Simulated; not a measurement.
Rows from a G0W0 calculation on BiSI (Pnma) (G0W0 on LDA, plane waves, PAW; 2×4×2 mesh, 1061 empty bands, screening to 120 eV), in eV. Spin-orbit coupling is left out.

The database entry behind the starting cell differs from later determinations by our own check (about 0.6 % short), so it need not match the best structure at ambient conditions.

```tsv
row	k	band	start	Σx	Σc at the solution	Vxc
A	(-0.500, 0.000, -0.500)	c1	8.927	-9.975	-3.503	-13.881
B	(-0.500, 0.000, -0.500)	c3	9.678	-9.644	-3.649	-13.665
C	(-0.500, 0.000, -0.500)	v1	7.068	-17.433	1.581	-15.481
D	(0.000, 0.000, -0.500)	c3	9.615	-9.929	-3.650	-13.988
E	(0.000, 0.000, -0.500)	v1	7.221	-17.527	1.613	-15.547
F	(0.000, 0.000, -0.500)	c1	8.993	-9.857	-3.429	-13.646
```

Q: Work out each quasiparticle level and how far it moved.

The quasiparticle equation reads E = start + Σx + Σc(E) − Vxc.

```tsv
row	E (eV)	shift (eV)
A	9.329	+0.403
B	10.050	+0.372
C	6.698	−0.370
D	10.023	+0.408
E	6.854	−0.367
F	9.352	+0.360
```

Limits: not at the basis limit; no spin-orbit coupling; coarse k mesh.

The run (G0W0, LDA, BiSI, 12 atoms, k-mesh 2×4×2, cutoff 420 eV, 1061 empty bands, screening cutoff 120 eV, contour deformation) took 2.2 min on 1 × NVIDIA H100 80GB HBM3 (shared by up to 6 runs) with 3 threads of AMD EPYC 7R13 (Zen 3), shared host.

[Paths, hosts, dates, memory and timing lines, banners, echoed tables and standing remarks are left out of the program output.]

[Logs are printed without paths, hosts, clocks, repeated set-up lines and the standing remarks that a program may print on its own settings, such as how far it seeks lower states.]

[Runs of the session that timed out or met a known fault of the program may be left out.]

[Cells called generated may have been cut or substituted from an entry of the Crystallography Open Database or the Materials Project.]

[Hosts, paths, dates, database ids (printed as entryN), source tags and the programs' standing remarks are cut or masked in the printed files.]
